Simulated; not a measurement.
**Effective band structure of HoIr2Si2**

Symmetry: P4/nmm, No. 129, tetragonal system. The conventional cell has a = 4.058 Å, b = 4.058 Å, c = 9.757 Å, α = 90.00°, β = 90.00°, γ = 90.00°. Nearest to Ir lie 5 Si at 2.34 to 2.39 Å and 4 Ho at 3.09 Å. Ir has 4 Si at 2.40 Å and 4 Ir at 2.87 Å and 4 Ho at 3.19 Å nearest. Ho has 9 Ir at 3.09 to 3.68 Å and 9 Si at 3.11 to 3.74 Å nearest. Si has 5 Ir at 2.34 to 2.40 Å and 5 Ho at 3.11 to 3.74 Å nearest. Nearest to Si lie 4 Ir at 2.39 Å and 4 Si at 2.87 Å and 4 Ho at 3.16 Å. Farther neighbours are not listed.

```xyz
10
Lattice="4.0581 0.0000 0.0000 0.0000 4.0581 0.0000 0.0000 0.0000 9.7568" Properties=species:S:1:pos:R:3 pbc="T T T"
Ir    2.0291    0.0000    3.6121
Ir    0.0000    2.0291    6.1447
Ir    2.0291    2.0291    0.0000
Ir    0.0000    0.0000    0.0000
Ho    2.0291    0.0000    7.2944
Ho    0.0000    2.0291    2.4624
Si    2.0291    0.0000    1.2735
Si    0.0000    2.0291    8.4834
Si    2.0291    2.0291    4.8784
Si    0.0000    0.0000    4.8784
```

| Item | Value |
| --- | --- |
| method | DFT, LDA+U, plane-wave PAW, default files, scalar-relativistic |
| program | unnamed code |
| settings | cutoff 420 eV, 8×8×4 k-mesh, Fermi-Dirac occupations, smearing width 0.05 eV, collinear spin, photon energies (21.2, 100, 150, 1486.7, 5414.7) eV, gaussian fwhm 0.2 eV, lorentzian fwhm at zero 0.1 eV, lorentzian slope 0.03 eV per eV, sample temperature 300 K, light linear, analyser angle 10 deg from the beam (unpolarised) or the polarisation (linear), emission gaussian fwhm 0.8 eV, DOS k mesh 12×12×6, DOS method tetrahedron, spectral half width 0.1 eV, supercell matrix ([0, 1, 1], [1, 0, 1], [1, 1, 0]), paw, starting moments 0.6 0.6 0.6 0.6 4 4 0 0 0 0 μB |
| cost | 1 run, 11 min in all on 4 threads of Arm Neoverse V1, shared host (the runs of this entry) |
| notes | In doubt: a part-filled 4f shell, where there is one, can sit in one of many states, so energies may not be the lowest and differences between runs may mislead; derivatives with an open 4f shell can jump between states, which bears on forces and vibrations. The run is spin-polarised, with a total moment of 8.17 μB a cell (absolute 8.20). The program’s warnings: filled band counts differ across k points, given moment on shells and moment headroom below auto. Band theory can’t give the multiplets or the screened and unscreened peaks that open f shells show in photoemission, so the f part is a rough guide. Spin–orbit coupling is left out, which matters for the heavy atoms here. |
| least gap of the main run, on its meshes and path | under 0.05 eV or none |
| weight of the stored levels near the edges (6 eV each way at most) held by levels of under half a state | 0 %, in 0.0 levels a point |
| strongest listed peak within 13 eV of the zero, at 1486.7 eV | 8.7 eV binding, mostly Ho 4f |
| strongest listed peak within 13 eV of the zero, at 21.2 eV | 2.6 eV binding, mostly Ir 5d |
| Ir 5d centre of the filled part | -3.60 eV (8.1 states an atom) |

In HoIr2Si2, 47 % of the unfolded weight of the stored levels near the edges (6 eV each way at most) lies in levels of weight 0.8 or more, which follow one band of the small cell, and 0 % in levels under 0.5 (counting the strongest levels, 40 or so a point); close or degenerate levels can share a band's weight without a visible splitting, and the cell has no clear gap on its mesh. At 21.2 eV the valence spectrum has its highest listed peaks within 10.8 eV at 0.3 eV (Ir 5d), 1.1 eV (Ir 5d), 2.6 eV (Ir 5d) and 3.4 eV (Ir 5d).

[Logs are printed without paths, hosts, clocks, repeated set-up lines and the standing remarks that a program may print on its own settings, such as how far it seeks lower states.]

[Hosts, paths, dates, database ids (printed as entryN), source tags and the programs' standing remarks are cut or masked in the printed files.]

[Maps of the electrostatic potential energy from the program leave out the sawtooth potential of an applied field or a dipole correction, so their vacuum need not be flat; work functions include it.]
